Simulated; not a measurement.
# Polarisability and absorbance of two-dimensional Ba2P (model structure), part 2 of 2

A sheet has no bulk dielectric constant, so the results for Ba2P (model structure) are given per area. The structure is a model built here, which may or may not match a known phase.

DFT, PBE, plane-wave PAW, default files, scalar-relativistic, independent-particle optical response without local fields.

So far. Step 3 (Ground state and bands): There are states at the Fermi level within the smearing, so the occupations stay smeared and the carriers get a Drude term. The cell is left with forces up to 0.01 eV/Å after its relaxation.

**4. Spectrum**

The spectrum is a sum over vertical transitions between filled and empty bands at the fixed density, so many empty bands are needed.

This step: DFT, PBE, plane-wave PAW, default files, scalar-relativistic, independent-particle optical response without local fields.

input.yaml

```yaml
crystal:
  lattice:
    - [4.6181140627, 0.0, 0.0]
    - [2.3090570313, 3.9994040958, 0.0]
    - [0.0, 0.0, 18.4]
  atoms:
    - { symbol: Ba, position: [0.3333333333, 0.3333333333, 0.5924725693] }
    - { symbol: Ba, position: [0.6666666667, 0.6666666667, 0.4075274307] }
    - { symbol: P, position: [0.0, 0.0, 0.5] }
kpoints:
  mp_grid: { grid: [9, 9, 1] }
scf:
  occupations: { method: fermi_dirac, width: 0.05 }
hamiltonian:
  xc: pbe
  pseudopotentials: { kind: paw }
output:
  optics:
    e_range: [0, 15]
    de: 0.05
    sigma: 0.1
    drude_damping: 0.05
    nscf_kmesh: { grid: [15, 15, 1] }
    bands: { spectra_wanted_up_to: 15 }
```

The run is started by

```
$ dft run input.yaml --threads 4 --pin off --max-ram 8192MiB --backend cpu --events-out ev --progress --plain --runs-dir out
```

Numbers of over 12 decimals in the logs are rounded to 6 here.

Log:

```text
[...]
Crystal: 3 atoms, lattice volume = 339.843 Å³
Basis set: ecut = 420 eV, 6667 PW (Γ)
Bands: 17, of which v1, the nominal top of the filled ones, is band 13 counted from 1 (12 counted from 0)
Symmetry: 12 space group operations
[...]
k-points: 12 of 81
[...]
SCF iter   1: F=—  HF=-12656.893031 eV  |F-HF|=—  |Δ(HF+E_count)|=         —  Δρ=8.49e-4  dr2=1.03e-2  ethr=1.77e-3  ⟨swp⟩=14.1  Hψ=2010  notcnv=0
[...]
SCF iter  12: F=-12656.890253 eV  HF=-12656.890253 eV  |F-HF|=0.00e0  |Δ(HF+E_count)|=  7.28e-12  Δρ=2.57e-8  dr2=4.10e-12  ethr=1.00e-12  ⟨swp⟩=4.5  Hψ=723  notcnv=0
SCF 1 converged in 12 iterations: F = -12656.890253 eV  dr2 = 4.10e-12
[...]
output.optics: what the bands over the 95 summed would add to eps1, eps2 and the energy-loss function is held between a lower and an upper bound (5 Lanczos steps). eps1, eps2 and their loss function (loss_summed_bands) are given on every row as the summed bands alone make them. Along an axis, on a row where the two bounds hold the loss function to about 1 % of the greater of itself and 0.5 % of |1/eps|, its cell (loss_completed) is given, with the completed eps1 and eps2 that it is formed of (a cell that is left empty reads nan in the table and null in the record). The two bounds hold it so along every axis on all 300 rows up to 15.000 eV. [rest of the remark cut]
SCF converged after 12 iterations
Free energy (F): -12656.890253 eV
[...]
Internal energy: -12656.848584 eV  (E = F + TS)
E sigma→0 (E₀):  -12656.869418 eV
Entropy (-TS):   -0.041670 eV (-13.890 meV/atom)
Fermi energy:    1.180401 eV
[...]
--- Band table (eV; the first three rows and the last of 12) ---
  k-point 0: bands = [... 9 lower, -1.7578, -0.6307, -0.6307, 0.4192, 1.1043, 2.2771, 2.6957, 2.6957]
  k-point 1: bands = [... 9 lower, -1.6190, -0.8308, -0.6075, 0.6841, 1.1227, 2.2591, 2.4000, 2.8336]
  k-point 2: bands = [... 9 lower, -1.3467, -1.0167, -0.5612, 1.0228, 1.2742, 1.7432, 2.6246, 2.9525]
  k-point 11: bands = [... 9 lower, -0.9384, -0.9384, -0.5860, 1.8887, 1.9022, 1.9022, 2.5808, 3.3383]
```

Elapsed: 1.7 min, on 4 threads of Intel Xeon Platinum 8559C (Emerald Rapids), shared host; peak memory 2.2 GiB; 6.5 min of CPU time.

This step gave:

```
strongest absorbance peak                           : 14.63 eV
peak absorbance                                     : 11.90 %
bands summed                                        : 95
spectra valid up to                                 : 16.85 eV
program's estimate of the k-sum error in Im epsilon : 0.1 %
electrons in the f-sum                              : 23.82
```

The absorbance of the free sheet, E ∥ x or y has structure finer than the step of the table below, so its rows give means over 0.5 eV, whole bins alone (the curve runs from 0.3 to 15 eV). Peaks (eV: height): 3.00: 9.30, 3.90: 8.95, 5.20: 7.43, 5.55: 9.07, 6.20: 11.2, 14.65: 11.9.

The absorbance of the free sheet, E ∥ x or y by photon energy; means over each step:

photon energy (eV), absorbance of the free sheet, E ∥ x or y (%) and a bar:
```
      1.0        0.5 
      1.5        0.9 #
      2.0        5.0 #############
      2.5        7.6 #####################
      3.0        8.7 ########################
      3.5        7.1 ###################
      4.0        7.3 ####################
      4.5        5.9 ################
      5.0        6.6 ##################
      5.5        7.7 #####################
      6.0        8.2 #######################
      6.5        6.9 ###################
      7.0        4.2 ###########
      7.5        3.6 #########
      8.0        3.1 ########
      8.5        2.5 ######
      9.0        2.4 ######
      9.5        2.1 #####
     10.0        1.4 ###
     10.5        1.7 ####
     11.0        1.5 ###
     11.5        2.0 #####
     12.0        2.4 ######
     12.5        2.0 #####
     13.0        1.9 ####
     13.5        1.4 ###
     14.0        6.1 #################
     14.5       10.7 ##############################
```

The Im polarisability per area, E ∥ x or y has structure finer than the step of the table below, so its rows give means over 0.25 eV, whole bins alone (the curve runs from 0.3 to 15 eV). Peaks (eV: height): 2.500: 5.92, 2.950: 5.39, 3.900: 3.97, 5.550: 2.83, 6.200: 3.19, 14.650: 1.45.

Table of Im polarisability per area, E ∥ x or y by photon energy; means over each step:

photon energy (eV), Im polarisability per area, E ∥ x or y (Å) and a bar:
```
     0.50        9.9 ##############################
     0.75        2.5 #######
     1.00        0.6 #
     1.25        0.4 #
     1.50        0.7 ##
     1.75        2.4 #######
     2.00        4.4 #############
     2.25        4.8 ##############
     2.50        5.5 #################
     2.75        4.9 ###############
     3.00        5.2 ################
     3.25        4.2 #############
     3.50        3.4 ##########
     3.75        3.2 #########
     4.00        3.3 ##########
     4.25        2.4 #######
     4.50        2.1 ######
     4.75        2.3 #######
     5.00        2.1 ######
     5.25        2.2 ######
     5.50        2.5 #######
     5.75        2.2 ######
     6.00        2.1 ######
     6.25        2.8 ########
     6.50        1.6 #####
     6.75        1.3 ####
     7.00        0.9 ##
     7.25        0.9 ##
     7.50        0.8 ##
     7.75        0.7 ##
     8.00        0.6 #
     8.25        0.6 #
     8.50        0.5 #
     8.75        0.4 #
     9.00        0.4 #
     9.25        0.4 #
     9.50        0.4 #
     9.75        0.3 
    10.00        0.2 
    10.25        0.3 
    10.50        0.3 
    10.75        0.2 
    11.00        0.2 
    11.25        0.2 
    11.50        0.3 
    11.75        0.3 
    12.00        0.3 #
    12.25        0.3 
    12.50        0.3 
    12.75        0.3 
    13.00        0.2 
    13.25        0.2 
    13.50        0.2 
    13.75        0.3 
    14.00        0.8 ##
    14.25        1.0 ###
    14.50        1.4 ####
    14.75        1.2 ###
```

Re polarisability per area, E ∥ x or y against photon energy:

| photon energy (eV) | Re polarisability per area, E ∥ x or y (Å) |
| --- | --- |
| 0.5 | -15.5 |
| 1.0 | -1.34 |
| 1.5 | 3.44 |
| 2.0 | 4.59 |
| 2.5 | 2.36 |
| 3.0 | 0.476 |
| 3.5 | -0.316 |
| 4.0 | -1.27 |
| 4.5 | -0.369 |
| 5.0 | -0.167 |
| 5.5 | 0.132 |
| 6.0 | -0.0456 |
| 6.5 | -1.68 |
| 7.0 | -1.29 |
| 7.5 | -0.926 |
| 8.0 | -0.718 |
| 8.5 | -0.654 |
| 9.0 | -0.459 |
| 9.5 | -0.423 |
| 10.0 | -0.251 |
| 10.5 | -0.186 |
| 11.0 | -0.0559 |
| 11.5 | 0.0829 |
| 12.0 | 0.0791 |
| 12.5 | 0.139 |
| 13.0 | 0.228 |
| 13.5 | 0.476 |
| 14.0 | 0.854 |
| 14.5 | 0.457 |
| 15.0 | -0.0586 |

**5. Outcome**

```yaml
gap_on_the_path: 0 eV
strongest_absorbance_peak: 14.6 eV
peak_absorbance: 11.9 %
```

**Reading.** At this level (PBE, independent particles) the Ba2P sheet is metallic or nearly so and absorbs 6.4 % of green light at normal incidence. In the base run the highest peak of the absorbance, the carriers’ rise at the lowest energies apart, is 11.9 % of normally incident light, at 14.63 eV (E ∥ x, up to 15 eV). In the base run ε includes the program's bounded estimate of what the bands above those summed add. The carriers' damping of 0.05 eV is typed, not computed; it shapes the response at the lowest energies. Spin-orbit coupling is left out although heavy atoms are present. In the base run the cell is 18.4 Å high, and the in-plane polarisability is (ε − 1) times that height over 4π; a run in another cell uses its own height. The Fermi-Dirac width of 0.05 eV acts as an electron temperature of 580 K in the carriers' term. Besides steps told in other documents, this task had 1 step that ran out of time; those not told in a step above aren't shown.

[Logs are printed without paths, hosts, clocks, repeated set-up lines and the standing remarks that a program may print on its own settings, such as how far it seeks lower states.]

[Hosts, paths, dates, database ids (printed as entryN), source tags and the programs' standing remarks are cut or masked in the printed files.]
